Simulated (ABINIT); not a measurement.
# How slowly RPA converges: K2LiAlH6 (Fm-3m), part 2 of 2

Aim: the RPA correlation energy of K2LiAlH6 (Fm-3m) as bands and response cutoff rise.

ABINIT 10.8.3.22 (patched build); LDA and many-body steps on it, plane waves.

So far. Step 2 (Empty states on the mesh, 2×2×2 mesh, 399 bands): On this mesh the gap is 2.154 eV. Step 3 (RPA energy: 2×2×2 mesh, 72 bands, screening to 43.5 eV): Local fields lower ε∞ by 12 %. On a Γ-centred mesh this coarse the value itself is usually too large, while a short band sum pulls it down.

**5. RPA energy: 2×2×2 mesh, 241 bands, screening to 108.8 eV**

Level of this step: RPA screening on LDA, plane waves, norm-conserving pseudopotentials (ABINIT).

The input, run.abi:

```
acell 3*1.0 Angstrom
rprim 
  -0.000000000000 3.880349530400 3.880349530400
  3.880349530400 0.000000000000 3.880349530400
  3.880349530400 3.880349530400 0.000000000000
ntypat 4
znucl 19 3 13 1
natom 10
typat 1 1 2 3 4 4 4 4 4 4
xred 
  0.750000000000 0.750000000000 0.750000000000
  0.250000000000 0.250000000000 0.250000000000
  0.500000000000 0.500000000000 0.500000000000
  0.000000000000 -0.000000000000 -0.000000000000
  0.772107360000 0.227892640000 0.227892640000
  0.772107360000 0.227892640000 0.772107360000
  0.227892640000 0.772107360000 0.772107360000
  0.227892640000 0.772107360000 0.227892640000
  0.227892640000 0.227892640000 0.772107360000
  0.772107360000 0.772107360000 0.227892640000
pp_dirpath "pseudos"
pseudos "K.upf, Li.upf, Al.upf, H.upf"
ecut 33
ngkpt 2 2 2
nshiftk 1
shiftk 0 0 0
kptopt 1
chksymbreak 0
istwfk *1
occopt 1
irdwfk 1
optdriver 3
nband 241
ecuteps 4
inclvkb 2
awtr 1
symchi 1
gwcalctyp 1
nfreqre 0
nfreqim 8
gwrpacorr 1
indata_prefix "in"
outdata_prefix "out"
tmpdata_prefix "tmp"
```

The run is started by

```console
abinit run.abi > log
```

Numbers of over 12 decimals in the logs are rounded to 6 here.

Output:

```text
.Version 10.8.3.22 of ABINIT. v10.8.2 released Aug 2026.

 Symmetries : space group Fm -3 m (#225); Bravais cF (face-center cubic)
[... echo of the input left out ...]
== DATASET  1 ==================================================================
-   mpi_nproc: 1, omp_nthreads: -1 (-1 if OMP is not activated)

--- !DatasetInfo
iteration_state: {dtset: 1, }
dimensions: {natom: 10, nkpt: 3, mband: 241, nsppol: 1, nspinor: 1, nspden: 1, mpw: 7144, }
cutoff_energies: {ecut:  33.0, pawecutdg:  -1.0, }
[...]
[... chi0 elements left out ...]
  [... further frequencies ...]

 For q-point:  0.000010 0.000020 0.000030
  dielectric constant =   4.2502
  dielectric constant without local fields =   4.8291

  Average fulfillment of the sum rule on Im[epsilon] for q-point    1 :     79.90  [%]
[... wings left out ...]
  q-point number  2        q = ( 0.500000, 0.000000, 0.000000) [r.l.u.]
--------------------------------------------------------------------------------
[... chi0 elements left out ...]
  [... further frequencies ...]

  Average fulfillment of the sum rule on Im[epsilon] for q-point    2 :     82.08  [%]

 [... 1 further q-points ...]
```

The job ended after 3.5 min (1 MPI rank of Arm Neoverse V1, shared host; peak memory 0.75 GiB).

This step gave:

```yaml
eps_infinity_with_local_fields_on_this_mesh_along_the_program_s_q_direction: 4.250
the_same_without_local_fields: 4.829
plasma_frequency: 18.81 eV
plane_waves_in_the_screening_matrix: 307
rpa_correlation_energy: -28.16 eV
```

**6. RPA energy: 2×2×2 mesh, 363 bands, screening to 144.2 eV**

Changes to run.abi since step 5:

```diff
@@ -32,4 +32,4 @@
 optdriver 3
-nband 241
-ecuteps 4
+nband 363
+ecuteps 5.3
 inclvkb 2
```

The run is started by

```console
abinit run.abi > log
```

Output:

```text
.Version 10.8.3.22 of ABINIT. v10.8.2 released Aug 2026.

 Symmetries : space group Fm -3 m (#225); Bravais cF (face-center cubic)
[... echo of the input left out ...]
== DATASET  1 ==================================================================
-   mpi_nproc: 1, omp_nthreads: -1 (-1 if OMP is not activated)

--- !DatasetInfo
iteration_state: {dtset: 1, }
dimensions: {natom: 10, nkpt: 3, mband: 363, nsppol: 1, nspinor: 1, nspden: 1, mpw: 7144, }
cutoff_energies: {ecut:  33.0, pawecutdg:  -1.0, }
[...]
[... chi0 elements left out ...]
  [... further frequencies ...]

 For q-point:  0.000010 0.000020 0.000030
  dielectric constant =   4.2502
  dielectric constant without local fields =   4.8298

  Average fulfillment of the sum rule on Im[epsilon] for q-point    1 :     84.87  [%]
[... wings left out ...]
  q-point number  2        q = ( 0.500000, 0.000000, 0.000000) [r.l.u.]
--------------------------------------------------------------------------------
[... chi0 elements left out ...]
  [... further frequencies ...]

  Average fulfillment of the sum rule on Im[epsilon] for q-point    2 :     86.21  [%]

 [... 1 further q-points ...]
```

It took 8.1 min on 1 MPI rank; peak memory 1.4 GiB.

Numbers from this step:

```yaml
eps_infinity_with_local_fields_on_this_mesh_along_the_program_s_q_direction: 4.250
the_same_without_local_fields: 4.830
plasma_frequency: 18.81 eV
plane_waves_in_the_screening_matrix: 459
rpa_correlation_energy: -31.85 eV
```

**7. RPA energy: 2×2×2 mesh, 138 bands, screening to 136.1 eV, 14 frequencies**

Changes to run.abi since step 6:

```diff
@@ -32,4 +32,4 @@
 optdriver 3
-nband 363
-ecuteps 5.3
+nband 138
+ecuteps 5
 inclvkb 2
@@ -39,3 +39,3 @@
 nfreqre 0
-nfreqim 8
+nfreqim 14
 gwrpacorr 1
```

The run is started by

```console
abinit run.abi > log
```

Output:

```text
.Version 10.8.3.22 of ABINIT. v10.8.2 released Aug 2026.

 Symmetries : space group Fm -3 m (#225); Bravais cF (face-center cubic)
[... echo of the input left out ...]
== DATASET  1 ==================================================================
-   mpi_nproc: 1, omp_nthreads: -1 (-1 if OMP is not activated)

--- !DatasetInfo
iteration_state: {dtset: 1, }
dimensions: {natom: 10, nkpt: 3, mband: 138, nsppol: 1, nspinor: 1, nspden: 1, mpw: 7144, }
cutoff_energies: {ecut:  33.0, pawecutdg:  -1.0, }
[...]
[... chi0 elements left out ...]
  [... further frequencies ...]

 For q-point:  0.000010 0.000020 0.000030
  dielectric constant =   4.2440
  dielectric constant without local fields =   4.8273

  Average fulfillment of the sum rule on Im[epsilon] for q-point    1 :     69.36  [%]
[... wings left out ...]
  q-point number  2        q = ( 0.500000, 0.000000, 0.000000) [r.l.u.]
--------------------------------------------------------------------------------
[... chi0 elements left out ...]
  [... further frequencies ...]

  Average fulfillment of the sum rule on Im[epsilon] for q-point    2 :     73.62  [%]

 [... 1 further q-points ...]
```

The job ended after 1.9 min (1 MPI rank; peak memory 0.64 GiB).

Numbers from this step:

```yaml
eps_infinity_with_local_fields_on_this_mesh_along_the_program_s_q_direction: 4.244
the_same_without_local_fields: 4.827
plasma_frequency: 18.81 eV
plane_waves_in_the_screening_matrix: 411
rpa_correlation_energy: -26.33 eV
```

**8. The rungs together**

Times are wall times on 1 MPI rank of Arm Neoverse V1, shared host, good to a factor of about two.

| bands | cutoff (eV) | plane waves | frequencies | E_c (eV/atom) | time |
| --- | --- | --- | --- | --- | --- |
| 72 | 43.5 | 65 | 8 | -1.362 | 38 s |
| 138 | 70.7 | 169 | 8 | -2.234 | 94 s |
| 241 | 108.8 | 307 | 8 | -2.816 | 3.5 min |
| 363 | 144.2 | 459 | 8 | -3.185 | 8.1 min |
| 138 | 136.1 | 411 | 14 | -2.633 | 1.9 min |

**9. Outcome**

```yaml
2x2x2_mesh_72_bands_screening_to_43p5_ev: -1.362 eV/atom
2x2x2_mesh_138_bands_screening_to_70p7_ev: -2.234 eV/atom
2x2x2_mesh_241_bands_screening_to_108p8_ev: -2.816 eV/atom
2x2x2_mesh_363_bands_screening_to_144p2_ev: -3.185 eV/atom
limit_by_the_two_highest_rungs: -3.89 eV/atom
```

Rows off the diagonal of bands and cutoff are checks and stay out of the ladder. The energy is still falling: −0.369 eV/atom over the last rung. A line in cutoff^(−3/2) puts the limit near -3.89 eV/atom, 22 % beyond the top rung; the pair below gives -3.46, so the estimate is rough. The value holds the valence electrons of these pseudopotentials alone, on one mesh; differences between structures converge far faster than the total.

[Paths, hosts, dates, memory and timing lines, banners, echoed tables and standing remarks are left out of the program output.]

[Logs are printed without paths, hosts, clocks, repeated set-up lines and the standing remarks that a program may print on its own settings, such as how far it seeks lower states.]

[Runs of the session that timed out or met a known fault of the program may be left out.]

[Hosts, paths, dates, database ids (printed as entryN), source tags and the programs' standing remarks are cut or masked in the printed files.]

[G0W0 gaps are taken among the corrected bands and points alone; a level outside them can change the order at an edge.]

[Where the unnamed code stands beside ABINIT at settings called matched, ABINIT's density can come from a denser mesh and the files from another edition; pairs whose starting gaps differed by over 0.03 eV were left out, so agreement reads better than it is.]
